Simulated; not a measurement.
# Bands by layer and vacuum level of the (110) face of hcp Sc (20-atom slab)

Wanted: the bands by layer, the work function or ionisation potential, and valence spectra of the (110) face of hcp Sc (20-atom slab).

Calculated with an electronic-structure code; DFT, PBEsol, plane-wave PAW, default files, scalar-relativistic.

**1. Set-up**

The cell holds 20 atoms: 20 Sc. Cell: a = 5.273 Å, b = 5.731 Å, c = 30.890 Å, α = 90.0°, β = 90.0°, γ = 90.0°. It derives from Sc. How the cell was made: stoichiometric; both faces alike. Regions: L1, 2 atoms (2 Sc); L2, 2 atoms (2 Sc); L3, 2 atoms (2 Sc); mid, 4 atoms (4 Sc); rest, 10 atoms (10 Sc). Vacuum lies along c.

**2. Relaxing the atoms**

Levels and vacuum steps follow bond lengths, so the atoms are relaxed first. 8 atoms are held to stand for the bulk.

The input, input.yaml:

```yaml
crystal:
  lattice:
    - [5.2733, 0.0, 0.0]
    - [0.0, 5.7313561222, 0.0]
    - [0.0, 0.0, 30.8905]
  atoms:
    - { symbol: Sc, position: [0.75, 0.333333333, 0.741020702] }
    - { symbol: Sc, position: [0.25, 0.666666667, 0.741020702] }
    - { symbol: Sc, position: [0.75, 0.833333333, 0.687460546] }
    - { symbol: Sc, position: [0.25, 0.166666667, 0.687460546] }
    - { symbol: Sc, position: [0.75, 0.333333333, 0.63390039] }
    - { symbol: Sc, position: [0.25, 0.666666667, 0.63390039] }
    - { symbol: Sc, position: [0.75, 0.833333333, 0.580340234] }
    - { symbol: Sc, position: [0.25, 0.166666667, 0.580340234] }
    - { symbol: Sc, position: [0.75, 0.333333333, 0.526780078] }
    - { symbol: Sc, position: [0.25, 0.666666667, 0.526780078] }
    - { symbol: Sc, position: [0.75, 0.833333333, 0.473219922] }
    - { symbol: Sc, position: [0.25, 0.166666667, 0.473219922] }
    - { symbol: Sc, position: [0.75, 0.333333333, 0.419659766] }
    - { symbol: Sc, position: [0.25, 0.666666667, 0.419659766] }
    - { symbol: Sc, position: [0.75, 0.833333333, 0.36609961] }
    - { symbol: Sc, position: [0.25, 0.166666667, 0.36609961] }
    - { symbol: Sc, position: [0.75, 0.333333333, 0.312539454] }
    - { symbol: Sc, position: [0.25, 0.666666667, 0.312539454] }
    - { symbol: Sc, position: [0.75, 0.833333333, 0.258979298] }
    - { symbol: Sc, position: [0.25, 0.166666667, 0.258979298] }
kpoints:
  mp_grid: { grid: [6, 6, 1] }
scf:
  occupations: { method: fermi_dirac, width: 0.05 }
  n_extra_bands: 16
hamiltonian:
  xc: pbesol
  pseudopotentials: { kind: paw }
output:
  forces: true
  write_potential: true
  volumetric_format: []
relax:
  f_tol: 0.03
  max_steps: 45
  constraints: [{ sites: [6, 7, 8, 9, 10, 11, 12, 13] }]
```

Started as:

```bash
$ dft run input.yaml --threads 4 --pin off --max-ram 12288MiB --backend cpu --events-out ev --progress --plain --runs-dir out
```

Numbers of over 12 decimals in the logs are rounded to 6 here.

Output:

```text
scf.n_extra_bands = 16 over 110 filled bands (N_el = 220.0): the run solves 126 bands
Engine: dft, x86_64-unknown-linux-gnu
Pseudopotentials: kind: paw
Pseudopotential: Sc, paw, valence charge 11, recommended cutoff 420 eV (normal), Sc.paw
Functional definition: PBEsol
  exchange = pbesol_x
  correlation = pbesol_c
Crystal: 20 atoms, lattice volume = 933.609 Å³
Basis set: ecut = 420 eV, 18205 PW (Γ), exchange–correlation on 72×80×432 points (8 copies of the dense FFT grid, shifted against one another)
Bands: 126, of which v1, the nominal top of the filled ones, is band 110 counted from 1 (109 counted from 0)
Symmetry: 8 space group operations
Space group: Pbcm (ITA 57), of the structure as read, at distance tolerance 9.8e-5 Å
k-points: 16 of 36
Non-local potential: Sc, projectors of the file, l = 0: 3, l = 1: 2, l = 2: 3, l = 3: 1
PAW form: soft (Blöchl's): semilocal exchange-correlation on the pseudo side does not see the compensation charge
PAW frozen core: Sc, regenerated for the run's functional, and the local potential with it (the file was generated under x = pbe(κ = 0.804, μ = 0.219515), c = pbe(β = 0.066725))
PAW one-centre angular grid: Sc, 590 points (default); XC on 64 Gauss nodes
Initial density: superposition of atomic densities (neutral atoms: chi_scale 0, normalization atom), corrected by the library's trained network
Initial wavefunctions: pseudopotential atomic-orbital guess
Functional: x = pbesol(κ = 0.804, μ = 0.123457), c = pbesol(β = 0.046)
SCF iter   1: F=—  HF=-42221.876973 eV  |F-HF|=—  |Δ(HF+E_count)|=         —  Δρ=3.81e-3  dr2=3.20e-1  ethr=1.77e-3  ⟨swp⟩=11.4  Hψ=10344  notcnv=0
preconditioner: auto → LDOS  [metal: Δε(μ)=0.006 eV  Ē_g=1.740 eV  σ=0.050 eV  W_gap=0.03  n_scr=144 (ndim 8)  ℏωp=9.4 eV  f_vac=0.403  D(μ)=46.14/eV (n_scr^D=436)  β→1.0]
SCF iter   2: F=—  HF=-42221.866322 eV  |F-HF|=—  |Δ(HF+E_count)|=   1.07e-2  Δρ=1.89e-3  dr2=3.98e-2  ethr=1.46e-4  ⟨swp⟩=5.1  Hψ=4881  notcnv=0
SCF iter   3: F=—  HF=-42221.859241 eV  |F-HF|=—  |Δ(HF+E_count)|=   7.08e-3  Δρ=5.54e-4  dr2=6.11e-3  ethr=1.81e-5  ⟨swp⟩=2.4  Hψ=3728  notcnv=0
SCF iter   4: F=—  HF=-42221.858952 eV  |F-HF|=—  |Δ(HF+E_count)|=   2.88e-4  Δρ=1.57e-4  dr2=8.42e-4  ethr=2.78e-6  ⟨swp⟩=2.6  Hψ=3801  notcnv=0
SCF iter   5: F=—  HF=-42221.859110 eV  |F-HF|=—  |Δ(HF+E_count)|=   1.57e-4  Δρ=9.95e-5  dr2=1.57e-4  ethr=3.83e-7  ⟨swp⟩=2.1  Hψ=3496  notcnv=0
SCF iter   6: F=-42221.859102 eV  HF=-42221.859099 eV  |F-HF|=2.91e-6  |Δ(HF+E_count)|=   1.01e-5  Δρ=1.70e-5  dr2=5.69e-6  ethr=1.02e-8  ⟨swp⟩=13.8  Hψ=18643  notcnv=0
SCF 1 converged in 6 iterations: F = -42221.859102 eV  dr2 = 5.69e-6
  Residual-converged pass: ⟨swp⟩=1.2  Hψ=2083  notcnv=0  max |occ|·‖R‖ = 7.0e-9 eV (tolerance 1.0e-8 eV)  dr2=5.69e-6  dr2_onsite=6.71e-8  max |Δocc| = 1.4e-10
  greatest PAW one-centre occupation: 0.998 electrons in one spin orbital (limit 2), on the Sc atom at site 11 (counted from 0), in its partial waves of l = 0
relax step   1: F+E_penalty+E_count = -42221.85910240 eV  Δ(F+E_penalty+E_count) = +0.000e0 eV  max|allowed force component| = 4.670e-1 eV/Å  Δτ_max = 0.0000 Å  (6 SCF iters, dr2 threshold 2.25e-5 eV, accepted)
Initial density: handed on by an earlier stage of this run
Initial wavefunctions: those handed on with the density
iter 1 solved again at ethr=2.92e-3 eV; its pass at ethr=3.10e-3 eV (dr2=6.43e0 eV) is discarded
SCF iter   1: F=—  HF=-42222.419719 eV  |F-HF|=—  |Δ(HF+E_count)|=         —  Δρ=8.33e-3  dr2=6.32e0  ethr=2.92e-3  ⟨swp⟩=1.0  Hψ=7008  notcnv=0
preconditioner: auto → LDOS  [metal: Δε(μ)=0.011 eV  Ē_g=1.781 eV  σ=0.050 eV  W_gap=0.06  n_scr=144 (ndim 8)  ℏωp=9.4 eV  f_vac=0.418  D(μ)=44.76/eV (n_scr^D=420)  β→1.0]
SCF iter   2: F=—  HF=-42222.165628 eV  |F-HF|=—  |Δ(HF+E_count)|=   2.54e-1  Δρ=4.42e-3  dr2=3.83e-1  ethr=2.87e-3  ⟨swp⟩=2.4  Hψ=2994  notcnv=0
SCF iter   3: F=—  HF=-42222.127163 eV  |F-HF|=—  |Δ(HF+E_count)|=   3.85e-2  Δρ=1.80e-3  dr2=1.75e-1  ethr=1.74e-4  ⟨swp⟩=3.4  Hψ=3980  notcnv=0
SCF iter   4: F=—  HF=-42222.122523 eV  |F-HF|=—  |Δ(HF+E_count)|=   4.64e-3  Δρ=9.34e-4  dr2=3.63e-2  ethr=7.97e-5  ⟨swp⟩=1.9  Hψ=2225  notcnv=0
SCF iter   5: F=—  HF=-42222.121594 eV  |F-HF|=—  |Δ(HF+E_count)|=   9.29e-4  Δρ=2.77e-4  dr2=1.50e-3  ethr=1.65e-5  ⟨swp⟩=2.0  Hψ=2307  notcnv=0
SCF iter   6: F=—  HF=-42222.121225 eV  |F-HF|=—  |Δ(HF+E_count)|=   3.69e-4  Δρ=8.83e-5  dr2=1.54e-4  ethr=6.83e-7  ⟨swp⟩=2.8  Hψ=3651  notcnv=0
SCF iter   7: F=—  HF=-42222.121233 eV  |F-HF|=—  |Δ(HF+E_count)|=   7.48e-6  Δρ=3.45e-5  dr2=4.82e-5  ethr=6.98e-8  ⟨swp⟩=2.2  Hψ=3621  notcnv=0
SCF iter   8: F=-42222.121233 eV  HF=-42222.121234 eV  |F-HF|=1.20e-6  |Δ(HF+E_count)|=   1.06e-6  Δρ=1.06e-5  dr2=2.52e-6  ethr=6.20e-9  ⟨swp⟩=13.1  Hψ=17489  notcnv=0
SCF 2 converged in 8 iterations: F = -42222.121233 eV  dr2 = 2.52e-6
  greatest PAW one-centre occupation: 0.998 electrons in one spin orbital (limit 2), on the Sc atom at site 12 (counted from 0), in its partial waves of l = 0
relax step   2: F+E_penalty+E_count = -42222.12123270 eV  Δ(F+E_penalty+E_count) = -2.621e-1 eV  max|allowed force component| = 8.506e-2 eV/Å  Δτ_max = 0.1978 Å  (8 SCF iters, dr2 threshold 1.36e-5 eV, accepted)
SCF iter   1: F=—  HF=-42222.152758 eV  |F-HF|=—  |Δ(HF+E_count)|=         —  Δρ=2.71e-3  dr2=1.83e0  ethr=1.21e-3  ⟨swp⟩=2.1  Hψ=3063  notcnv=0
preconditioner: auto → LDOS  [metal: Δε(μ)=0.008 eV  Ē_g=1.752 eV  σ=0.050 eV  W_gap=0.04  n_scr=144 (ndim 8)  ℏωp=9.4 eV  f_vac=0.417  D(μ)=47.29/eV (n_scr^D=444)  β→1.0]
SCF iter   2: F=—  HF=-42222.129974 eV  |F-HF|=—  |Δ(HF+E_count)|=   2.28e-2  Δρ=9.02e-4  dr2=1.05e-2  ethr=8.32e-4  ⟨swp⟩=1.5  Hψ=2371  notcnv=0
SCF iter   3: F=—  HF=-42222.129781 eV  |F-HF|=—  |Δ(HF+E_count)|=   1.93e-4  Δρ=4.22e-4  dr2=1.01e-2  ethr=4.76e-6  ⟨swp⟩=2.1  Hψ=3592  notcnv=0
SCF iter   4: F=—  HF=-42222.129405 eV  |F-HF|=—  |Δ(HF+E_count)|=   3.76e-4  Δρ=1.80e-4  dr2=8.65e-4  ethr=4.60e-6  ⟨swp⟩=2.0  Hψ=2174  notcnv=0
SCF iter   5: F=—  HF=-42222.129374 eV  |F-HF|=—  |Δ(HF+E_count)|=   3.08e-5  Δρ=6.82e-5  dr2=1.37e-4  ethr=3.93e-7  ⟨swp⟩=2.0  Hψ=2396  notcnv=0
SCF iter   6: F=—  HF=-42222.129395 eV  |F-HF|=—  |Δ(HF+E_count)|=   2.04e-5  Δρ=2.63e-5  dr2=1.54e-5  ethr=6.25e-8  ⟨swp⟩=2.8  Hψ=3073  notcnv=0
SCF iter   7: F=—  HF=-42222.129249 eV  |F-HF|=—  |Δ(HF+E_count)|=   1.45e-4  Δρ=8.31e-6  dr2=1.49e-6  ethr=6.98e-9  ⟨swp⟩=2.2  Hψ=3486  notcnv=0
SCF iter   8: F=—  HF=-42222.129250 eV  |F-HF|=—  |Δ(HF+E_count)|=   3.06e-7  Δρ=3.30e-6  dr2=2.08e-7  ethr=6.78e-10  ⟨swp⟩=2.4  Hψ=3586  notcnv=0
SCF iter   9: F=-42222.129250 eV  HF=-42222.129250 eV  |F-HF|=1.51e-8  |Δ(HF+E_count)|=   5.01e-8  Δρ=1.08e-6  dr2=3.88e-8  ethr=4.55e-11  ⟨swp⟩=11.9  Hψ=13888  notcnv=0
SCF 3 converged in 9 iterations: F = -42222.129250 eV  dr2 = 3.88e-8
  greatest PAW one-centre occupation: 0.998 electrons in one spin orbital (limit 2), on the Sc atom at site 13 (counted from 0), in its partial waves of l = 0
relax step   3: F+E_penalty+E_count = -42222.12924972 eV  Δ(F+E_penalty+E_count) = -8.017e-3 eV  max|allowed force component| = 3.348e-2 eV/Å  Δτ_max = 0.0297 Å  (9 SCF iters, accepted)
SCF iter   1: F=—  HF=-42222.135836 eV  |F-HF|=—  |Δ(HF+E_count)|=         —  Δρ=1.25e-3  dr2=1.46e-1  ethr=2.70e-3  ⟨swp⟩=2.2  Hψ=2610  notcnv=0
preconditioner: auto → LDOS  [metal: Δε(μ)=0.005 eV  Ē_g=1.738 eV  σ=0.050 eV  W_gap=0.02  n_scr=144 (ndim 8)  ℏωp=9.4 eV  f_vac=0.415  D(μ)=48.00/eV (n_scr^D=444)  β→1.0]
SCF iter   2: F=—  HF=-42222.131452 eV  |F-HF|=—  |Δ(HF+E_count)|=   4.38e-3  Δρ=6.55e-4  dr2=9.23e-3  ethr=6.65e-5  ⟨swp⟩=1.5  Hψ=2400  notcnv=0
SCF iter   3: F=—  HF=-42222.131080 eV  |F-HF|=—  |Δ(HF+E_count)|=   3.72e-4  Δρ=2.86e-4  dr2=2.98e-3  ethr=4.20e-6  ⟨swp⟩=2.0  Hψ=3404  notcnv=0
SCF iter   4: F=—  HF=-42222.130783 eV  |F-HF|=—  |Δ(HF+E_count)|=   2.97e-4  Δρ=9.18e-5  dr2=1.92e-4  ethr=1.36e-6  ⟨swp⟩=2.1  Hψ=2611  notcnv=0
SCF iter   5: F=—  HF=-42222.130787 eV  |F-HF|=—  |Δ(HF+E_count)|=   3.89e-6  Δρ=4.56e-5  dr2=6.08e-5  ethr=8.71e-8  ⟨swp⟩=2.2  Hψ=3345  notcnv=0
SCF iter   6: F=—  HF=-42222.130689 eV  |F-HF|=—  |Δ(HF+E_count)|=   9.81e-5  Δρ=1.66e-5  dr2=9.96e-6  ethr=2.76e-8  ⟨swp⟩=2.1  Hψ=2355  notcnv=0
SCF iter   7: F=—  HF=-42222.130689 eV  |F-HF|=—  |Δ(HF+E_count)|=   6.53e-8  Δρ=4.65e-6  dr2=5.68e-7  ethr=4.53e-9  ⟨swp⟩=2.2  Hψ=2389  notcnv=0
SCF iter   8: F=-42222.130689 eV  HF=-42222.130689 eV  |F-HF|=2.04e-8  |Δ(HF+E_count)|=   2.51e-7  Δρ=1.69e-6  dr2=3.50e-8  ethr=4.55e-11  ⟨swp⟩=12.8  Hψ=15079  notcnv=0
SCF 4 converged in 8 iterations: F = -42222.130689 eV  dr2 = 3.50e-8
relax step   4: F+E_penalty+E_count = -42222.13068908 eV  Δ(F+E_penalty+E_count) = -1.439e-3 eV  max|allowed force component| = 1.127e-2 eV/Å  Δτ_max = 0.0243 Å  (8 SCF iters, accepted)
NSCF: frozen V_eff on 16 k-points
the band table was solved once a step of the walk had ended and its energy, with any forces and stress, was formed, with the checks that follow a solve (8898 applications of the Hamiltonian). They found nothing against the state; the energy, forces and stress were not computed again (output.eigenvalues in the input reference)
WARN: The output density's exchange-correlation potential varies sharply where the density is thin. Do not read a vacuum level from v_tot or v_xc, or from such a field of the output density. On a cell that repeats whose density bears no net charge and no dipole along the vacuum's axis use v_es (v_loc + v_h of the components); under efield.dipole_correction with no amplitude use v_es + v_field, which holds any externa [...]
SCF converged after 8 iterations
Free energy (F): -42222.130689 eV
Harris-Foulkes:  -42222.130689 eV  (|F-HF|=2.04e-8)
Internal energy: -42221.742361 eV  (E = F + TS)
E sigma→0 (E₀):  -42221.936525 eV
Entropy (-TS):   -0.388328 eV (-19.416 meV/atom)
Fermi energy:    3.393705 eV
--- Per-component energies (eV) ---
  E_band       = -4657.088110
  E_kinetic    = 5189.586593
  E_local      = -185986.107305  (includes V_loc(G=0)·N_el)
  E_nonlocal   = 1690.996960
  E_hartree    = 89658.407892
  E_xc         = -2050.369110
  E_vxc        = -2549.035354  (∫ρ·V_xc dr)
  E_paw        = -18641.079005  (= ΣΔE_a)
  E_vpaw       = -2319.366371  (= ΣTr[D̂ρ^β])
  E_aug_tail   = 0.000207  (compensation charges beyond the density's cutoff)
  E_ewald      = 67914.240906
  E_core_change = 2.580501  (= ΣΔE_core)
  E_smearing   = -0.388328  (= −TS)
  E_closure    = -0.000000  (closes the sum)
  Σ components = -42222.130689   (vs F -42222.130689, Δ=0.00e0)
--- Forces (eV/Å), atoms counted from 1 ---
  atom   1  Sc     0.00000000     0.00684495     0.00156773
  atom   2  Sc    -0.00000000    -0.00684495     0.00156773
  atom   3  Sc    -0.00000000    -0.01104753     0.00542174
  atom   4  Sc     0.00000000     0.01104753     0.00542174
  atom   5  Sc    -0.00000000     0.00755734    -0.01126634
  atom   6  Sc     0.00000000    -0.00755734    -0.01126634
  atom   7  Sc     0.00000000    -0.02009416    -0.19031309
  atom   8  Sc     0.00000000     0.02009416    -0.19031309
  atom   9  Sc    -0.00000000     0.00025597    -0.03092167
  atom  10  Sc     0.00000000    -0.00025597    -0.03092167
  atom  11  Sc    -0.00000000     0.00025597     0.03092167
  atom  12  Sc     0.00000000    -0.00025597     0.03092167
  atom  13  Sc    -0.00000000    -0.02009416     0.19031309
  atom  14  Sc    -0.00000000     0.02009416     0.19031309
  atom  15  Sc    -0.00000000     0.00755734     0.01126634
  atom  16  Sc     0.00000000    -0.00755734     0.01126634
  atom  17  Sc    -0.00000000    -0.01104753    -0.00542174
  atom  18  Sc     0.00000000     0.01104753    -0.00542174
  atom  19  Sc     0.00000000     0.00684495    -0.00156773
  atom  20  Sc    -0.00000000    -0.00684495    -0.00156773
  max |Σ_I F_I| component: 4.92e-17 eV/Å
--- Band table (eV; the first three rows and the last of 16) ---
  k-point 0: bands = [... 106 lower, 3.0342, 3.0398, 3.0661, 3.1411, 3.1999, 3.2413, 3.3809, 3.3833, ... 12 higher]
  k-point 1: bands = [... 106 lower, 3.0356, 3.0582, 3.1515, 3.1652, 3.1741, 3.2020, 3.3639, 3.3778, ... 12 higher]
  k-point 2: bands = [... 106 lower, 3.0816, 3.0946, 3.1195, 3.2244, 3.2515, 3.2806, 3.3161, 3.3874, ... 12 higher]
  k-point 15: bands = [... 106 lower, 3.4874, 3.4874, 3.5856, 3.5856, 3.5856, 3.5856, 3.6828, 3.6828, ... 12 higher]
--- Relaxed structure (4 steps of the walk, 4 accepted, 0 SCFs on fresh bases) ---
  F+E_penalty+E_count = -42222.13068908 eV   max|allowed force component| = 1.127e-2 eV/Å
  atoms:
    - { symbol: Sc, position: [0.750000, 0.316806, 0.734593] }
    - { symbol: Sc, position: [0.25, 0.683194, 0.734593] }
    - { symbol: Sc, position: [0.750000, 0.826304, 0.683576] }
    - { symbol: Sc, position: [0.25, 0.173696, 0.683576] }
    - { symbol: Sc, position: [0.750000, 0.328261, 0.633464] }
    - { symbol: Sc, position: [0.25, 0.671739, 0.633464] }
    - { symbol: Sc, position: [0.750000, 0.833333, 0.580340] }
    - { symbol: Sc, position: [0.25, 0.166667, 0.580340] }
    - { symbol: Sc, position: [0.750000, 0.333333, 0.526780] }
    - { symbol: Sc, position: [0.25, 0.666666667, 0.526780] }
    - { symbol: Sc, position: [0.750000, 0.833333, 0.473220] }
    - { symbol: Sc, position: [0.25, 0.166667, 0.473220] }
    - { symbol: Sc, position: [0.750000, 0.333333, 0.419660] }
    - { symbol: Sc, position: [0.25, 0.666666667, 0.419660] }
    - { symbol: Sc, position: [0.750000, 0.828261, 0.366536] }
    - { symbol: Sc, position: [0.25, 0.171739, 0.366536] }
    - { symbol: Sc, position: [0.750000, 0.326304, 0.316424] }
    - { symbol: Sc, position: [0.25, 0.673696, 0.316424] }
    - { symbol: Sc, position: [0.750000, 0.816806, 0.265407] }
    - { symbol: Sc, position: [0.25, 0.183194, 0.265407] }
```

Run time: 2.1 min. Hardware: 4 threads of AMD EPYC 7R13 (Zen 3), shared host; peak memory 3.6 GiB; 7.8 min of CPU time.

The steps of the relaxation:

| step | energy less that of the first step (eV) | largest force component (eV/Å) |
| --- | --- | --- |
| 1 | 0.0000 | 0.4670 |
| 2 | -0.2621 | 0.0851 |
| 3 | -0.2701 | 0.0335 |
| 4 | -0.2716 | 0.0113 |

Forces are held to the 8 operations that the run works with; a distortion that breaks them can't arise in this run.

The atoms that moved most (Å):

| atom | dx | dy | dz | length |
| --- | --- | --- | --- | --- |
| Sc20 | 0.000 | 0.095 | 0.199 | 0.220 |
| Sc19 | 0.000 | -0.095 | 0.199 | 0.220 |
| Sc2 | 0.000 | 0.095 | -0.199 | 0.220 |
| Sc1 | 0.000 | -0.095 | -0.199 | 0.220 |
| Sc18 | 0.000 | 0.040 | 0.120 | 0.127 |
| Sc17 | 0.000 | -0.040 | 0.120 | 0.127 |
| Sc4 | 0.000 | 0.040 | -0.120 | 0.127 |
| Sc3 | 0.000 | -0.040 | -0.120 | 0.127 |

Numbers from this step:

```yaml
free_energy: -42222.1307 eV
energy_at_zero_smearing: -42221.9365 eV
smearing_term_ts: 0.3883 eV
fermi_energy: 3.394 eV
symmetry_operations: 8
work_function_upper_face: 3.219 eV
work_function_lower_face: 3.219 eV
```

The relaxation ends 14 meV an atom lower, with a largest force component of 0.011 eV/Å on the free atoms.

(Continued in part 2 of 3.)

[Logs are printed without paths, hosts, clocks, repeated set-up lines and the standing remarks that a program may print on its own settings, such as how far it seeks lower states.]

[Hosts, paths, dates, database ids (printed as entryN), source tags and the programs' standing remarks are cut or masked in the printed files.]

[Maps of the electrostatic potential energy from the program leave out the sawtooth potential of an applied field or a dipole correction, so their vacuum need not be flat; work functions include it.]
